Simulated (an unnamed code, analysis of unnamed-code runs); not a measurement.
# P_i in KPF6 (R-3): configuration coordinates (+2/+1), part 2 of 2

How strongly does a change of charge at P_i couple to the lattice of KPF6 (R-3)? We take a cell of 64 host atoms with 1 P put in, with the states relaxed beforehand.

unnamed code; plane-wave PAW DFT, PBEsol; two charge states of a defect supercell on the line between their minima, with what follows for optical transitions and capture.

So far. Step 4 (Analysis of the line): ΔQ = 26.005 amu½ Å, ΔR = 5.647 Å, so the mode's mass is 21.2 amu. Point groups read at 0.1 Å tolerance: 1 (lower state), 1 (upper state).

## 5. Orbitals for the electron–phonon coupling

Level of this step: plane-wave DFT on norm-conserving files, PBEsol; tight single point of a defect supercell with an export of orbitals (unnamed code).

The coupling needs overlaps of orbitals at neighbouring structures, which the program takes from norm-conserving runs with a tight threshold. They are made at the minimum of charge +1, the less charged state, and at four steps along the line, two short and two twice as long. The cutoff is set under the files' recommended 1143 eV to save time; its effect on the coupling is not tested here.

The input cc2.nc0/input.yaml has the atoms of cc2.qp1.l0/input.yaml; these sections differ:

```yaml
crystal:
  symmetry: { detect: false }
basis:
  xc_grid: 2
  ecutwfc: 820
hamiltonian:
  xc: pbesol
  pseudopotentials: { kind: nc }
scf:
  occupations: { method: fermi_dirac, width: 0.01 }
  max_iter: 120
  lower_state_search: "off"
  n_extra_bands: 77
  convergence: { dr2_threshold: "1.0e-12 eV" }
output:
  orbitals: { bands: [v30, c30], seedname: "../cc2.nc0" }
  eigenstates: { localisation: true }
checkpoint:
  write: "../cc2.nc0.run"
  compress: false
  write_wavefunctions: true
  write_every: 100000
```

Left out against it: crystal.host.

Launch:

```bash
dft run input.yaml --threads 4 --pin off --max-ram 11304MiB --backend cpu --events-out ev --progress --plain --runs-dir out
```

Numbers of over 12 decimals in the logs are rounded to 6 here.

The program printed:

```text
[...]
Warning: basis.ecutwfc = 820 eV is below the records' recommended 1142.878222 eV, and the density's cutoff is lower with it unless basis.ecutrho_ratio is high enough to keep the records' density cutoff: compare with a run at a higher cutoff
[...]
Crystal: 65 atoms, lattice volume = 870.512 Å³
Basis set: ecut = 820 eV, 46469 PW (Γ), exchange–correlation on 192×192×192 points (8 copies of the dense FFT grid, shifted against one another)
Bands: 303, of which v1, the nominal top of the filled ones, is band 226 counted from 1 (225 counted from 0)
Symmetry: 1 space group operations
k-points: 1
[...]
SCF iter   1: F=—  HF=-40400.538366 eV  |F-HF|=—  |Δ(HF+E_count)|=         —  Δρ=7.99e-2  dr2=7.53e1  ethr=3.10e-3  ⟨swp⟩=10.0  Hψ=1916  notcnv=0  defer=13
[...]
SCF iter  18: F=-40363.802699 eV  HF=-40363.802699 eV  |F-HF|=0.00e0  |Δ(HF+E_count)|=  2.18e-11  Δρ=5.72e-9  dr2=2.38e-13  ethr=1.00e-12  ⟨swp⟩=19.0  Hψ=2232  notcnv=0
Converged-ψ floor refinement (derivative, response, wavefunction or occupation consumer): ⟨swp⟩=10.0  Hψ=1148  notcnv=0
SCF 1 converged in 18 iterations: F = -40363.802699 eV  dr2 = 2.38e-13
SCF converged after 18 iterations
Free energy (F): -40363.802699 eV
[...]
Internal energy: -40363.802699 eV  (E = F + TS)
E sigma→0 (E₀):  -40363.802699 eV
Fermi energy:    5.841843 eV
[...]
--- Band table (eV) ---
[...]
```

It took 30 s on 4 threads of Arm Neoverse V2, shared host; peak memory 2.1 GiB; 1.9 min of CPU time.

Levels next to the filling edge (bands from 0):

| spin | band | energy (eV) | occupation | spread over (atoms) |
| --- | --- | --- | --- | --- |
| both | 220 | 0.615 | 2.00 | 20.6 |
| both | 221 | 0.629 | 2.00 | 9.4 |
| both | 222 | 0.703 | 2.00 | 9.2 |
| both | 223 | 0.726 | 2.00 | 14.1 |
| both | 224 | 0.806 | 2.00 | 8.6 |
| both | 225 | 4.740 | 2.00 | 2.0 |
| both | 226 | 6.944 | 0.00 | 3.6 |
| both | 227 | 7.211 | 0.00 | 3.4 |
| both | 228 | 8.162 | 0.00 | 59.6 |
| both | 229 | 9.071 | 0.00 | 9.7 |
| both | 230 | 9.580 | 0.00 | 13.4 |

The displaced runs:

| Q (amu½ Å) | outcome | energy less the first (meV) | time |
| --- | --- | --- | --- |
| -0.3796 | converged | 9.12 | 25 s |
| -0.1898 | converged | 2.62 | 26 s |
| 0.1898 | converged | 1.07 | 26 s |
| 0.3796 | converged | 5.65 | 25 s |

## 6. The coupling

The slope of the matrix element between the defect level and the band-edge states, along the line, is the coupling that drives capture.

Contents of cc2.yaml:

```yaml
reference: cc2.nc0.orbitals
displaced: [cc2.nc1.orbitals, cc2.nc2.orbitals, cc2.nc3.orbitals, cc2.nc4.orbitals]
states: [v8, c8]
```

Launch:

```bash
dft overlap-orbitals cc2.yaml
```

The program printed:

```text
5 exports of 60 bands, 1 k-points, 1 spin channels
  cc2.nc1.orbitals: displacement 0.0824 Å, of one atom 0.0240 Å at most, of the centre of mass 0.0000 Å (removed); Q -0.37958 amu^1/2 Å
[...]
electron–phonon couplings W at the reference, in eV/(amu^1/2 Å), by a polynomial of degree 3 in Q (geometries fitted: 4); the fit error is an estimate, the difference from a quadratic fit; collinearity error 2.2e-8
k-point 0 (0.0000, 0.0000, 0.0000)
  state  energy (eV)  occupation  completeness       dE/dQ
  v8          0.5981      2.0000      0.999335    -0.00795
  v7          0.6018      2.0000      0.998807     0.00037
  v6          0.6152      2.0000      0.999114    -0.00482
  v5          0.6287      2.0000      0.999379    -0.01798
  v4          0.7027      2.0000      0.997676     0.00605
  v3          0.7264      2.0000      0.998930    -0.00105
  v2          0.8057      2.0000      0.997595     0.04432
  v1          4.7396      2.0000      0.999643     0.03369
  c1          6.9441      0.0000      0.999192    -0.19090
  c2          7.2110      0.0000      0.999104     0.24721
  c3          8.1620      0.0000      0.999727     0.02599
  c4          9.0712      0.0000      0.999541     0.12449
  c5          9.5802      0.0000      0.999441     0.09716
  c6          9.7342      0.0000      0.999106    -0.00663
  c7          9.8409      0.0000      0.999499     0.07513
  c8          9.8993      0.0000      0.999433     0.04779
  pair         difference (eV)         |W| |W corrected|   fit error   |W| (eV per Å of the norm)  derivative coupling of corrected W (1/(amu^1/2 Å))
  c1 c4                 2.1271    0.164598      0.166154    0.000200                     0.757929             0.078114
[...]
v2 c1                 6.1384    0.092330      0.077600    0.000009                     0.425151             0.012642
[...]
largest fit error between levels: 0.000200 eV/(amu^1/2 Å)
written to cc2.orbital_overlaps
```

The job ended after 0.2 s (4 threads).

W = d⟨defect|H|band⟩/dQ in eV amu⁻½ Å⁻¹, root mean square over the states named: the first spread-out states under and over the defect level, with partners within 0.06 eV, five at most; they need not be the host's band edges:

| carrier | spin | defect level | edge states | \|W\| | \|W\| with the projectors' correction | fit error | slope of the defect level (same unit) |
| --- | --- | --- | --- | --- | --- | --- | --- |
| hole | both | v1 | v2 | 0.00216 | 9.3e-4 | 9.5e-6 | 0.034 |
| electron | both | v1 | c3 | 0.0134 | 0.0133 | 1.6e-6 | 0.034 |

The largest couplings of the defect level to single states of the window: c4 (+4.33 eV) 0.049, c3 (+3.42 eV) 0.013, c8 (+5.16 eV) 0.013, c6 (+5.00 eV) 0.011, v7 (-4.14 eV) 0.0084.

## 7. Outcome

```
ΔQ                                    : 26.01 amu½ Å
relaxation energy of charge plus 2    : 0.98 eV
relaxation energy of charge plus 1    : 1.78 eV
effective phonon of charge plus 1     : 9 meV
Huang–Rhys factor of charge plus 1    : 196.5
coupling to the filled band states v2 : 9.3e-4 eV amu⁻½ Å⁻¹
coupling to the empty band states c3  : 0.013 eV amu⁻½ Å⁻¹
```

In words: A change of charge +2/+1 moves the atoms by ΔQ = 26.01 amu½ Å and the cell's lattice takes up 0.98 eV (charge +2) and 1.78 eV (charge +1). From the lower to the upper state's minimum the largest moves are 1.16 to 1.64 Å, by 5 F and 1 P atoms, 1.2 to 3.7 Å from the defect's centre. One parabola misses the points of the upper and lower curves by much, through anharmonicity or a point on another state, so phonon energy and S are rough. The coupling for the hole is under 0.004 along this line; modes off the line weren't tested. No rate is shown for this coupling. Ions beyond the cell can't answer the change of charge, so relaxation energies and S on the line, which come from uncorrected cell energies, are too small in ionic hosts, in small cells by a factor that can pass two. The runs told in this session's steps took 5.6 min of wall time together, on 4 threads. Limits: sampling at the zone centre alone can move energies of charged and open-shell states by tenths of an eV or more in cells of this size; PBEsol makes the gap too small and tends to spread out bound carriers.

[Logs are printed without paths, hosts, clocks, repeated set-up lines and the standing remarks that a program may print on its own settings, such as how far it seeks lower states.]

[Hosts, paths, dates, database ids (printed as entryN), source tags and the programs' standing remarks are cut or masked in the printed files.]

[For some hosts the program warned that the k-mesh of the response run may be too coarse for force constants and the static dielectric constant; such warnings are not shown here.]
